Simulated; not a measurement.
# The GaP/InP superlattice along [001]: levels across the interface, part 3 of 3

Wanted: how the levels line up in the GaP/InP superlattice along [001]. Spin–orbit coupling is left out of the bands throughout.

DFT, LDA, plane-wave PAW, scalar-relativistic; PAW set soft_1.

So far: Starting point; Relaxation; Bands by layer.

### 3. Bands by layer (continued)

Shapes are the site's partial DOS without matrix elements, which overweights lines from ligand s bands. Table of intensity by emission energy less the core level's binding energy, zero at the valence-band maximum; read off at these points; 7 of 10 lines; values in % of the unpolarised maximum:

| emission energy less the core level's binding energy (eV) | Ga K-beta valence | Ga K-beta valence, E along x | Ga K-beta valence, E along y | Ga K-beta valence, E along z | Ga L3-N1 | P K-beta | P K-beta, E along x |
| --- | --- | --- | --- | --- | --- | --- | --- |
| -16.50 | 2.76 | 2.91 | 2.91 | 2.46 | 0.822 | 0.334 | 0.338 |
| -16.00 | 3.37 | 3.56 | 3.56 | 3.00 | 1.01 | 0.469 | 0.476 |
| -15.50 | 4.22 | 4.46 | 4.46 | 3.75 | 1.36 | 0.902 | 0.923 |
| -15.00 | 5.18 | 5.47 | 5.48 | 4.58 | 1.87 | 2.04 | 2.08 |
| -14.50 | 6.00 | 6.35 | 6.36 | 5.29 | 2.26 | 3.33 | 3.34 |
| -14.00 | 6.87 | 7.29 | 7.30 | 6.02 | 2.64 | 2.91 | 2.92 |
| -13.50 | 8.35 | 8.89 | 8.89 | 7.28 | 3.62 | 1.40 | 1.41 |
| -13.00 | 11.1 | 11.8 | 11.8 | 9.61 | 6.35 | 0.834 | 0.843 |
| -12.50 | 15.8 | 16.9 | 16.9 | 13.6 | 13.2 | 0.877 | 0.888 |
| -12.00 | 23.1 | 24.7 | 24.7 | 19.9 | 24.0 | 1.28 | 1.30 |
| -11.50 | 32.5 | 34.8 | 34.8 | 27.9 | 33.4 | 1.98 | 2.03 |
| -11.00 | 42.5 | 45.6 | 45.6 | 36.4 | 39.3 | 2.82 | 2.89 |
| -10.50 | 50.1 | 53.9 | 53.9 | 42.6 | 40.4 | 3.47 | 3.54 |
| -10.23 | 51.7 | 55.7 | 55.7 | 43.9 | 37.3 | 3.57 | 3.63 |
| -10.00 | 51.1 | 54.9 | 54.9 | 43.4 | 32.5 | 3.45 | 3.50 |
| -9.50 | 43.5 | 46.4 | 46.4 | 37.8 | 20.0 | 2.71 | 2.74 |
| -9.00 | 32.3 | 34.1 | 34.0 | 28.8 | 11.9 | 2.10 | 2.14 |
| -8.50 | 23.7 | 24.8 | 24.8 | 21.5 | 10.1 | 2.21 | 2.30 |
| -8.00 | 19.8 | 20.6 | 20.6 | 18.1 | 13.7 | 3.13 | 3.34 |
| -7.50 | 19.9 | 20.6 | 20.6 | 18.4 | 27.4 | 6.03 | 6.72 |
| -7.00 | 23.3 | 24.0 | 24.0 | 21.8 | 60.6 | 14.4 | 16.1 |
| -6.50 | 28.3 | 29.2 | 29.2 | 26.6 | 95.9 | 28.5 | 30.0 |
| -6.00 | 32.4 | 33.6 | 33.6 | 29.9 | 91.1 | 38.7 | 39.0 |
| -5.50 | 35.5 | 37.1 | 37.2 | 32.2 | 61.2 | 37.0 | 37.3 |
| -5.00 | 40.9 | 42.7 | 42.7 | 37.1 | 39.9 | 29.3 | 29.7 |
| -4.50 | 52.0 | 54.0 | 54.0 | 47.9 | 28.5 | 28.1 | 28.5 |
| -4.00 | 69.1 | 71.6 | 71.6 | 64.2 | 22.9 | 40.2 | 40.9 |
| -3.50 | 86.6 | 89.6 | 89.7 | 80.4 | 20.8 | 61.6 | 62.8 |
| -3.00 | 97.5 | 101 | 101 | 90.9 | 18.9 | 80.1 | 81.3 |
| -2.63 | 100.0 | 103 | 103 | 94.3 | 16.9 | 91.3 | 91.9 |
| -2.50 | 99.7 | 102 | 102 | 94.6 | 16.1 | 94.5 | 94.8 |
| -2.00 | 92.9 | 94.0 | 94.0 | 90.8 | 12.6 | 99.9 | 99.0 |
| -1.50 | 78.4 | 78.0 | 78.0 | 79.3 | 9.12 | 92.2 | 89.8 |
| -1.00 | 60.0 | 58.7 | 58.7 | 62.6 | 6.08 | 71.8 | 68.5 |
| -0.50 | 42.2 | 40.9 | 40.9 | 44.9 | 3.74 | 43.6 | 40.9 |
| 0.00 | 28.3 | 27.5 | 27.4 | 30.1 | 2.30 | 20.4 | 18.9 |
| 0.50 | 19.2 | 18.7 | 18.7 | 20.2 | 1.57 | 8.61 | 8.08 |
| 1.00 | 13.6 | 13.3 | 13.3 | 14.1 | 1.20 | 4.51 | 4.30 |

Window up to 3.8 eV. Shell moments, by row:

| element | shell | occupied states an atom | centre of occupied part (eV) | rms width of occupied part (eV) | centre up to the window's top (eV) | rms width up to the window's top (eV) |
| --- | --- | --- | --- | --- | --- | --- |
| Ga | 4s | 1.095 | -7.123 | 2.753 | -3.961 | 5.044 |
| Ga | 4p | 1.833 | -5.019 | 3.611 | -2.581 | 4.671 |
| Ga | 3d | 9.99 | -14.76 | 0.6733 | -14.75 | 0.7488 |
| P | 3s | 1.378 | -9.47 | 2.614 | -7.098 | 5.327 |
| P | 3p | 3.753 | -3.148 | 2.302 | -2.273 | 2.987 |
| In | 5s | 1.051 | -6.413 | 2.712 | -3.208 | 4.871 |
| In | 5p | 1.702 | -4.792 | 3.647 | -2.352 | 4.644 |
| In | 4d | 9.975 | -14.1 | 1.039 | -14.09 | 1.152 |

Recipe: projected DOS times atomic cross section and asymmetry factor (linear light, 0° from the polarisation), occupied states only, Fermi edge at 300 K, a Lorentzian width of 0.05 eV growing by 0 eV per eV of binding energy, and a resolution of 0.15 eV. Curves are cut 10 eV under the photon energy, above any shell that the free atom's threshold puts out of reach, or at the lower edge of the window: 11.2 eV at 21.2 eV, 16.8 eV at 100 eV, 16.8 eV at 150 eV, 16.8 eV at 1486.7 eV and 16.8 eV at 9251.7 eV. Matrix elements of the solid and inelastic losses aren't modelled, nor non-dipole terms, which matter above 3 keV.

How the area divides among the shells (%):

| shell | 21.2 eV | 100 eV | 150 eV | 1486.7 eV | 9251.7 eV |
| --- | --- | --- | --- | --- | --- |
| Ga 4s | 0.2 | 0.7 | 0.6 | 1.7 | 12.2 |
| Ga 4p | 15.1 | 0.1 | 0.3 | 0.9 | 1.4 |
| Ga 3d | 0.0 | 62.9 | 85.3 | 25.9 | 5.3 |
| P 3s | 4.5 | 4.3 | 3.8 | 5.4 | 18.7 |
| P 3p | 65.3 | 10.3 | 8.6 | 2.1 | 0.9 |
| In 5s | 0.0 | 0.4 | 0.4 | 1.4 | 14.0 |
| In 5p | 14.8 | 0.1 | 0.1 | 1.0 | 4.2 |
| In 4d | 0.0 | 21.1 | 0.9 | 61.8 | 43.4 |

Cross sections used, in Mb an electron:

| shell | 21.2 eV | 100 eV | 150 eV | 1486.7 eV | 9251.7 eV |
| --- | --- | --- | --- | --- | --- |
| Ga 4s | 0.0091 | 0.038 | 0.022 | 5.8e-4 | 1.2e-5 |
| Ga 4p | 0.35 | 0.0097 | 0.0076 | 2.1e-4 | 1.3e-6 |
| Ga 3d | - | 0.81 | 0.57 | 0.0015 | 1.2e-6 |
| P 3s | 0.075 | 0.097 | 0.054 | 7.5e-4 | 7.2e-6 |
| P 3p | 0.40 | 0.10 | 0.052 | 1.6e-4 | 2.9e-7 |
| In 5s | 0.0079 | 0.026 | 0.016 | 5.0e-4 | 1.4e-5 |
| In 5p | 0.37 | 0.0074 | 0.0050 | 2.4e-4 | 3.4e-6 |
| In 4d | - | 0.13 | 0.037 | 0.0031 | 8.1e-6 |

Regions along c: GaP middle from 2.5 to 6.4 Å, InP middle from 13.2 to 17.3 Å.

The largest force component on a free atom is 0.010 eV/Å, so the atoms are at rest for these settings too.

### 4. An end member: GaP

System of this step: GaP. The structure is tetragonal, space group I-4m2 (No. 119). The conventional cell has a = 4.072 Å, b = 4.072 Å, c = 5.112 Å, α = 90.00°, β = 90.00°, γ = 90.00°. Nearest to Ga lie 4 P at 2.40 Å. P has 4 Ga at 2.40 Å nearest. Farther neighbours are not listed.

The pure end member fixes one end of the scale.

Input file input.yaml:

```yaml
crystal:
  lattice:
    - [4.0717860111, 0.0, 0.0]
    - [0.0, 4.0717860111, 0.0]
    - [0.0, 0.0, 5.1118375]
  atoms:
    - { symbol: Ga, position: [0.0, 0.0, 0.0] }
    - { symbol: P, position: [0.5, 0.0, 0.25] }
    - { symbol: Ga, position: [0.5, 0.5, 0.5] }
    - { symbol: P, position: [0.0, 0.5, 0.75] }
kpoints:
  mp_grid: { grid: [8, 8, 6] }
scf:
  occupations: { method: fermi_dirac, width: 0.02 }
  n_extra_bands: 8
hamiltonian:
  xc: lda
  pseudopotentials: { kind: paw, paw: { folder: soft_1 }, xc_functional: pbe }
output:
  forces: true
  stress: true
  write_potential: true
  volumetric_format: []
  dos:
    projected: true
    de: 0.05
    e_range: [-30, 12]
    nscf_kmesh: { grid: [12, 12, 10] }
```

Command:

```
$ dft run input.yaml --threads 4 --pin off --max-ram 11264MiB --backend cpu --events-out ev --progress --plain --runs-dir out
```

Numbers of over 12 decimals in the logs are rounded to 6 here.

What it wrote:

```text
[...]
Crystal: 4 atoms, lattice volume = 84.751 Å³
Basis set: ecut = 420 eV, 1657 PW (Γ)
Bands: 26, of which v1, the nominal top of the filled ones, is band 18 counted from 1 (17 counted from 0)
Symmetry: 16 space group operations
[...]
k-points: 60 of 384 (time reversal used)
[...]
SCF iter   1: F=—  HF=-8867.589880 eV  |F-HF|=—  |Δ(HF+E_count)|=         —  Δρ=4.15e-2  dr2=1.19e0  ethr=3.10e-3  ⟨swp⟩=7.2  Hψ=8367  notcnv=0
[...]
SCF iter   8: F=-8867.251138 eV  HF=-8867.251138 eV  |F-HF|=1.16e-9  |Δ(HF+E_count)|=   2.31e-7  Δρ=2.24e-6  dr2=5.20e-9  ethr=2.78e-10  ⟨swp⟩=15.7  Hψ=11371  notcnv=0
SCF 1 converged in 8 iterations: F = -8867.251138 eV  dr2 = 5.20e-9
[...]
SCF converged after 8 iterations
Free energy (F): -8867.251138 eV
[...]
Internal energy: -8867.251138 eV  (E = F + TS)
E sigma→0 (E₀):  -8867.251138 eV
Entropy (-TS):   -0.000000 eV (-0.000 meV/atom)
Fermi energy:    6.854402 eV
[...]
--- Stress (GPa, compression-positive) ---
       -8.592295       0.000000      -0.000000
        0.000000      -8.592295       0.000000
       -0.000000       0.000000      -1.244412
  P = ⅓ Tr σ = -6.1430 GPa (-61.430 kbar)
--- Band table (eV; the first three rows and the last of 60) ---
  k-point 0: bands = [... 14 lower, 3.2409, 6.0857, 6.0857, 6.6230, 7.2787, 7.4137, 7.4211, 9.9743, ... 4 higher]
  k-point 1: bands = [... 14 lower, 3.3690, 5.5311, 5.7586, 5.7586, 7.0997, 8.0064, 8.4029, 9.6102, ... 4 higher]
  k-point 2: bands = [... 14 lower, 3.7435, 4.1796, 5.0574, 5.0574, 7.2450, 8.4249, 8.9895, 9.8488, ... 4 higher]
  k-point 59: bands = [... 14 lower, 2.8758, 2.8758, 3.0037, 3.0037, 11.5275, 11.5275, 11.5772, 11.5772, ... 4 higher]
```

It took 6.5 s on 4 threads of Intel Xeon Platinum 8488C (Sapphire Rapids), shared host; peak memory 0.53 GiB.

This step gave:

* free energy: -8867.2511 eV
* Fermi energy: 6.854 eV
* symmetry operations: 16
* pressure: -6.143 GPa
* gap on the k-mesh: 0.4766 eV
* share of occupied states in no projected shell: 0.0022 of the occupied states in the window

The DOS has structure finer than the step of the table below, so its rows give means over 1 eV, whole bins alone (the curve runs from -16.5 to 5.36 eV). Peaks (eV: height): total -14.9: 121; P 3p -6.4: 1.63, -2.5: 2.27, 2.4: 0.943, 4.0: 1.09; Ga 4p -2.5: 1.01, 2.4: 0.926, 4.0: 2.59, 5.0: 1.54; P 3s -15.0: 0.766, -9.9: 1.68, -6.4: 0.207, 2.4: 0.405; Ga 4s -10.5: 0.399, -6.4: 1.57, 2.4: 0.773.

Table of DOS by E, zero at the valence-band maximum; means over each step; values in states/eV/cell:

| E (eV) | total | P 3p | Ga 4p | P 3s | Ga 4s | Ga 3d |
| --- | --- | --- | --- | --- | --- | --- |
| -16 | 0 | 0 | 0 | 0 | 0 | 0 |
| -15 | 20.0 | 0.0484 | 0.0193 | 0.0783 | 0.00442 | 19.8 |
| -14 | 0 | 0 | 0 | 0 | 0 | 0 |
| -13 | 0.00331 | 2.7e-5 | 1.4e-4 | 0.00170 | 0.00141 | 0 |
| -12 | 0.547 | 0.0191 | 0.0971 | 0.257 | 0.166 | 0.00603 |
| -11 | 1.46 | 0.0611 | 0.346 | 0.733 | 0.281 | 0.0299 |
| -10 | 1.97 | 0.0454 | 0.523 | 1.17 | 0.172 | 0.0511 |
| -9 | 0.0242 | 1.3e-4 | 0.00608 | 0.0169 | 3.5e-4 | 6.9e-4 |
| -8 | 0 | 0 | 0 | 0 | 0 | 0 |
| -7 | 1.20 | 0.526 | 0.0904 | 0.0478 | 0.521 | 0.00238 |
| -6 | 1.65 | 0.715 | 0.168 | 0.150 | 0.605 | 0.00596 |
| -5 | 0.600 | 0.269 | 0.0634 | 0.0938 | 0.167 | 0.00354 |
| -4 | 1.57 | 0.905 | 0.480 | 0.0692 | 0.105 | 0.00584 |
| -3 | 2.69 | 1.68 | 0.812 | 0.0654 | 0.107 | 0.00967 |
| -2 | 2.85 | 1.97 | 0.760 | 0.0376 | 0.0578 | 0.0126 |
| -1 | 1.37 | 1.04 | 0.281 | 0.0135 | 0.0179 | 0.00775 |
| 0 | 0.0659 | 0.0554 | 0.00789 | 7.7e-4 | 8.0e-4 | 4.7e-4 |
| 1 | 0.462 | 0.107 | 0.139 | 0.0620 | 0.117 | 7.4e-4 |
| 2 | 2.56 | 0.676 | 0.721 | 0.329 | 0.602 | 0.00374 |
| 3 | 1.94 | 0.522 | 0.611 | 0.221 | 0.340 | 0.00212 |
| 4 | 2.93 | 0.672 | 1.44 | 0.149 | 0.191 | 0.00274 |

Simulated valence spectra by photon energy, shown to 13 eV, since a deeper line would dwarf them at some energies; the 100 % can be that line's tail at the edge; this run's widths, added to any smearing of the DOS itself: Gaussian 0.6 eV, Lorentzian 0.2 eV. Table of intensity by binding energy, zero at the valence-band maximum; values in % of the maximum within 13 eV:

| binding energy (eV) | 21.2 eV | 150 eV | 1486.7 eV | 5414.7 eV |
| --- | --- | --- | --- | --- |
| -1.0 | 1.12 | 2.17 | 0.778 | 0.404 |
| -0.5 | 1.83 | 2.97 | 1.08 | 0.559 |
| 0.0 | 5.09 | 6.54 | 2.30 | 1.13 |
| 0.5 | 19.6 | 21.9 | 7.58 | 3.58 |
| 1.0 | 48.6 | 51.0 | 18.5 | 9.03 |
| 1.5 | 77.9 | 78.5 | 30.1 | 15.6 |
| 2.0 | 94.7 | 92.6 | 37.7 | 20.7 |
| 2.5 | 99.5 | 95.6 | 41.8 | 25.0 |
| 3.0 | 88.3 | 84.4 | 39.7 | 25.9 |
| 3.5 | 76.7 | 73.7 | 36.9 | 25.8 |
| 4.0 | 52.1 | 52.3 | 27.9 | 21.3 |
| 4.5 | 20.9 | 27.6 | 18.0 | 17.7 |
| 5.0 | 16.1 | 26.4 | 19.8 | 22.1 |
| 5.5 | 20.4 | 34.2 | 27.5 | 32.5 |
| 6.0 | 32.1 | 52.2 | 44.7 | 56.0 |
| 6.5 | 45.0 | 71.7 | 63.9 | 83.8 |
| 7.0 | 21.0 | 36.8 | 31.7 | 41.9 |
| 7.5 | 4.06 | 11.1 | 7.19 | 8.12 |
| 8.0 | 1.61 | 8.11 | 3.93 | 3.29 |
| 8.5 | 1.34 | 8.97 | 4.29 | 3.25 |
| 9.0 | 2.28 | 13.3 | 8.09 | 6.67 |
| 9.5 | 10.7 | 39.9 | 35.6 | 33.3 |
| 10.0 | 27.7 | 90.7 | 89.8 | 87.8 |
| 10.5 | 28.0 | 95.3 | 94.9 | 96.1 |
| 11.0 | 16.0 | 70.9 | 66.8 | 68.5 |
| 11.5 | - | 55.9 | 46.7 | 47.4 |
| 12.0 | - | 50.3 | 33.4 | 31.6 |
| 12.5 | - | 51.9 | 20.9 | 13.8 |

From the valence-band maximum. Planar mean, electrostatic potential against z:

| z (Å) | planar mean, electrostatic potential (eV) |
| --- | --- |
| 0.00 | 2.34 |
| 0.28 | 1.15 |
| 0.43 | -0.0937 |
| 0.71 | -2.89 |
| 0.99 | -4.20 |
| 1.14 | -4.44 |
| 1.42 | -4.44 |
| 1.70 | -3.78 |
| 1.85 | -2.89 |
| 2.13 | -0.0937 |
| 2.41 | 2.02 |
| 2.56 | 2.34 |
| 2.84 | 1.15 |
| 3.12 | -1.54 |
| 3.27 | -2.89 |
| 3.55 | -4.20 |
| 3.83 | -4.55 |
| 3.98 | -4.44 |
| 4.26 | -3.78 |
| 4.54 | -1.54 |
| 4.69 | -0.0937 |
| 4.97 | 2.02 |

The spectra weight each projected shell by its atomic cross section (Dirac–Hartree–Slater) and angular factor, for unpolarised light with the analyser at 90° from the beam. Broadening, on top of any smearing of the DOS itself: a Gaussian of 0.6 eV and a Lorentzian of 0.2 eV plus 0 times the binding energy (full widths), Fermi edge at 300 K. Curves are cut 10 eV under the photon energy, above any shell that the free atom's threshold puts out of reach, or at the lower edge of the window: 11.2 eV at 21.2 eV, 16.6 eV at 150 eV, 16.6 eV at 1486.7 eV and 16.6 eV at 5414.7 eV. Dipole terms alone, which is rough above 3 keV; no background, satellites or final-state effects.

Share of each shell in the spectrum's area (%), by photon energy:

| shell | 21.2 eV | 150 eV | 1486.7 eV | 5414.7 eV |
| --- | --- | --- | --- | --- |
| Ga 4s | 0.4 | 0.5 | 4.3 | 23.8 |
| Ga 4p | 29.3 | 0.2 | 2.4 | 5.5 |
| Ga 3d | 0.0 | 94.0 | 83.1 | 45.1 |
| P 3s | 4.1 | 1.5 | 6.9 | 22.6 |
| P 3p | 66.1 | 3.7 | 3.3 | 3.0 |

### 5. An end member: InP

System of this step: InP. It takes space group I-4m2 (No. 119, tetragonal). The conventional cell has a = 4.072 Å, b = 4.072 Å, c = 5.974 Å, α = 90.00°, β = 90.00°, γ = 90.00°. Nearest to In lie 4 P at 2.52 Å. Nearest to P lie 4 In at 2.52 Å. Farther neighbours are not listed.

The pure end member fixes one end of the scale.

input.yaml, the sections that differ from step 4:

```yaml
crystal:
  lattice:
    - [4.0717860111, 0.0, 0.0]
    - [0.0, 4.0717860111, 0.0]
    - [0.0, 0.0, 5.9738875]
  atoms:
    - { symbol: In, position: [0.0, 0.0, 0.0] }
    - { symbol: P, position: [0.5, 0.0, 0.25] }
    - { symbol: In, position: [0.5, 0.5, 0.5] }
    - { symbol: P, position: [0.0, 0.5, 0.75] }
output:
  forces: true
  stress: true
  write_potential: true
  volumetric_format: []
  dos:
    projected: true
    de: 0.05
    e_range: [-30, 12]
    nscf_kmesh: { grid: [12, 12, 8] }
# kpoints, scf, hamiltonian: as in step 4
```

What it wrote:

```text
[...]
Crystal: 4 atoms, lattice volume = 99.044 Å³
Basis set: ecut = 420 eV, 1923 PW (Γ)
Bands: 26, of which v1, the nominal top of the filled ones, is band 18 counted from 1 (17 counted from 0)
Symmetry: 16 space group operations
[...]
k-points: 60 of 384 (time reversal used)
[...]
SCF iter   1: F=—  HF=-12367.710883 eV  |F-HF|=—  |Δ(HF+E_count)|=         —  Δρ=3.30e-2  dr2=1.59e0  ethr=3.10e-3  ⟨swp⟩=8.1  Hψ=9056  notcnv=0
[...]
SCF iter   7: F=-12367.194461 eV  HF=-12367.194461 eV  |F-HF|=6.89e-9  |Δ(HF+E_count)|=   1.93e-7  Δρ=3.52e-6  dr2=1.09e-8  ethr=2.78e-10  ⟨swp⟩=17.5  Hψ=12752  notcnv=0
SCF 1 converged in 7 iterations: F = -12367.194461 eV  dr2 = 1.09e-8
[...]
SCF converged after 7 iterations
Free energy (F): -12367.194461 eV
[...]
Internal energy: -12367.194461 eV  (E = F + TS)
E sigma→0 (E₀):  -12367.194461 eV
Entropy (-TS):   -0.000000 eV (-0.000 meV/atom)
Fermi energy:    7.303378 eV
[...]
--- Stress (GPa, compression-positive) ---
        0.458851       0.000000      -0.000000
        0.000000       0.458851       0.000000
        0.000000       0.000000      -1.305870
  P = ⅓ Tr σ = -0.1294 GPa (-1.294 kbar)
--- Band table (eV; the first three rows and the last of 60) ---
  k-point 0: bands = [... 14 lower, 4.7157, 6.8557, 7.0454, 7.0454, 7.5442, 8.6998, 9.3218, 10.9296, ... 4 higher]
  k-point 1: bands = [... 14 lower, 4.8225, 5.8874, 6.7838, 6.7838, 8.4816, 8.7725, 9.4625, 10.6729, ... 4 higher]
  k-point 2: bands = [... 14 lower, 5.1337, 5.1337, 6.2151, 6.2151, 9.0137, 9.5214, 9.8008, 10.0423, ... 4 higher]
  k-point 59: bands = [... 14 lower, 3.9113, 3.9113, 3.9397, 3.9397, 11.0121, 11.0121, 11.1104, 11.1104, ... 4 higher]
```

It took 6.3 s on 4 threads; peak memory 0.54 GiB; 24 s of CPU time.

This step gave:

```yaml
free_energy: -12367.1945 eV
fermi_energy: 7.303 eV
pressure: -0.1294 GPa
gap_on_the_k_mesh: 0.4988 eV
share_of_occupied_states_in_no_projected_shell: 0.0025 of the occupied states in the window
```

The DOS has structure finer than the step of the table below, so its rows give means over 1 eV, whole bins alone (the curve runs from -16.0 to 5.14 eV). Peaks (eV: height): total -14.2: 71.1; P 3p -5.8: 2.95, -2.0: 2.39, 2.5: 0.999, 4.2: 1.08; In 5p -9.4: 0.894, -3.3: 0.966, 2.5: 1.25, 4.2: 2.20; P 3s -14.5: 1.03, -9.4: 2.02, 2.4: 0.555; In 5s -9.9: 0.371, -5.8: 2.74, 2.5: 0.939.

DOS against E, zero at the valence-band maximum; means over each step; values in states/eV/cell:

| E (eV) | total | P 3p | In 5p | P 3s | In 5s | In 4d |
| --- | --- | --- | --- | --- | --- | --- |
| -15 | 0.631 | 6.7e-4 | 0.00669 | 0.0334 | 6.6e-4 | 0.589 |
| -14 | 19.4 | 0.128 | 0.0342 | 0.153 | 0.00864 | 19.0 |
| -13 | 0 | 0 | 0 | 0 | 0 | 0 |
| -12 | 0.0510 | 6.4e-4 | 0.00374 | 0.0264 | 0.0196 | 4.2e-4 |
| -11 | 0.785 | 0.0253 | 0.150 | 0.383 | 0.199 | 0.0235 |
| -10 | 2.19 | 0.0590 | 0.520 | 1.19 | 0.287 | 0.118 |
| -9 | 0.978 | 0.00970 | 0.264 | 0.602 | 0.0372 | 0.0621 |
| -8 | 0 | 0 | 0 | 0 | 0 | 0 |
| -7 | 0 | 0 | 0 | 0 | 0 | 0 |
| -6 | 1.82 | 0.841 | 0.139 | 0.0633 | 0.761 | 0.00817 |
| -5 | 1.27 | 0.581 | 0.118 | 0.127 | 0.422 | 0.0131 |
| -4 | 0.583 | 0.285 | 0.0712 | 0.0797 | 0.136 | 0.00832 |
| -3 | 2.59 | 1.57 | 0.788 | 0.0717 | 0.122 | 0.0225 |
| -2 | 3.33 | 2.28 | 0.847 | 0.0541 | 0.0896 | 0.0344 |
| -1 | 2.19 | 1.68 | 0.421 | 0.0175 | 0.0283 | 0.0314 |
| 0 | 0.215 | 0.184 | 0.0245 | 7.3e-4 | 0.00110 | 0.00412 |
| 1 | 0.0469 | 0.00901 | 0.00794 | 0.0125 | 0.0158 | 1.6e-4 |
| 2 | 2.00 | 0.405 | 0.631 | 0.343 | 0.458 | 0.00697 |
| 3 | 2.67 | 0.717 | 0.761 | 0.297 | 0.572 | 0.00830 |
| 4 | 3.02 | 0.738 | 1.37 | 0.120 | 0.306 | 0.00758 |

From the valence-band maximum. The planar mean, electrostatic potential by z:

| z (Å) | planar mean, electrostatic potential (eV) |
| --- | --- |
| 0.00 | -4.60 |
| 0.15 | -4.47 |
| 0.45 | -3.54 |
| 0.60 | -2.89 |
| 0.75 | -2.43 |
| 1.05 | -2.91 |
| 1.19 | -3.49 |
| 1.34 | -3.87 |
| 1.64 | -3.87 |
| 1.79 | -3.49 |
| 1.94 | -2.91 |
| 2.24 | -2.43 |
| 2.39 | -2.89 |
| 2.54 | -3.54 |
| 2.84 | -4.47 |
| 2.99 | -4.60 |
| 3.29 | -4.10 |
| 3.44 | -3.54 |
| 3.58 | -2.89 |
| 3.88 | -2.45 |
| 4.03 | -2.91 |
| 4.18 | -3.49 |
| 4.48 | -4.00 |
| 4.63 | -3.87 |
| 4.78 | -3.49 |
| 5.08 | -2.45 |
| 5.23 | -2.43 |
| 5.38 | -2.89 |
| 5.68 | -4.10 |
| 5.82 | -4.47 |

Recipe: projected DOS times atomic cross section and asymmetry factor (linear light, 0° from the polarisation), occupied states only, Fermi edge at 20 K, a Lorentzian width of 0.2 eV growing by 0.08 eV per eV of binding energy, and a resolution of 0.1 eV. Curves are cut 10 eV under the photon energy, above any shell that the free atom's threshold puts out of reach, or at the lower edge of the window: 11.2 eV at 21.2 eV, 16 eV at 100 eV, 16 eV at 400 eV, 16 eV at 1486.7 eV and 16 eV at 9251.7 eV. Matrix elements of the solid and inelastic losses aren't modelled, nor non-dipole terms, which matter above 3 keV.

How the area divides among the shells (%):

| shell | 21.2 eV | 100 eV | 400 eV | 1486.7 eV | 9251.7 eV |
| --- | --- | --- | --- | --- | --- |
| In 5s | 0.1 | 1.5 | 1.2 | 2.0 | 19.8 |
| In 5p | 29.4 | 0.2 | 0.7 | 1.4 | 5.9 |
| In 4d | 0.0 | 72.5 | 88.6 | 90.9 | 60.4 |
| P 3s | 4.7 | 7.6 | 3.9 | 4.0 | 13.3 |
| P 3p | 65.8 | 18.2 | 5.5 | 1.6 | 0.6 |

### 6. Outcome

In words: No offset is given: the bulk runs kept a spacing along [001] that differs by 1.4 % from that of the relaxed layers, so they aren't the layers' strain state. A full set of core levels wasn't obtained in this session. At 21.2 eV the valence spectrum has its highest listed peaks within 10.8 eV at 1.5 eV (P 3p), 2.2 eV (P 3p), 2.5 eV (P 3p), 2.9 eV (P 3p) and 3.4 eV (P 3p). At 1486.7 eV the valence spectrum has its highest listed peaks within 13 eV at 2.3 eV (mixed, P 3p leading), 2.6 eV (mixed, P 3p leading), 5.8 eV (mixed, In 5s leading), 6.4 eV (Ga 4s) and 9.9 eV (P 3s), and the deeper In 4d line at 14.2 eV is higher still (without the spin–orbit splitting that a measurement shows). The shell named is the one with most of the intensity, cross sections included, not always the one with most states there. In the main run, from 1486.7 eV towards hard X-rays the P 3s share grows by 13 points, as its cross section falls more slowly with photon energy than those of the shells it gains on. Semilocal functionals put filled localised shells such as Ga 3d too near the top of the filled states. Spin–orbit coupling is left out, which matters for the heavy atoms here.

[Logs are printed without paths, hosts, clocks, repeated set-up lines and the standing remarks that a program may print on its own settings, such as how far it seeks lower states.]

[Hosts, paths, dates, database ids (printed as entryN), source tags and the programs' standing remarks are cut or masked in the printed files.]

[Maps of the electrostatic potential energy from the program leave out the sawtooth potential of an applied field or a dipole correction, so their vacuum need not be flat; work functions include it.]
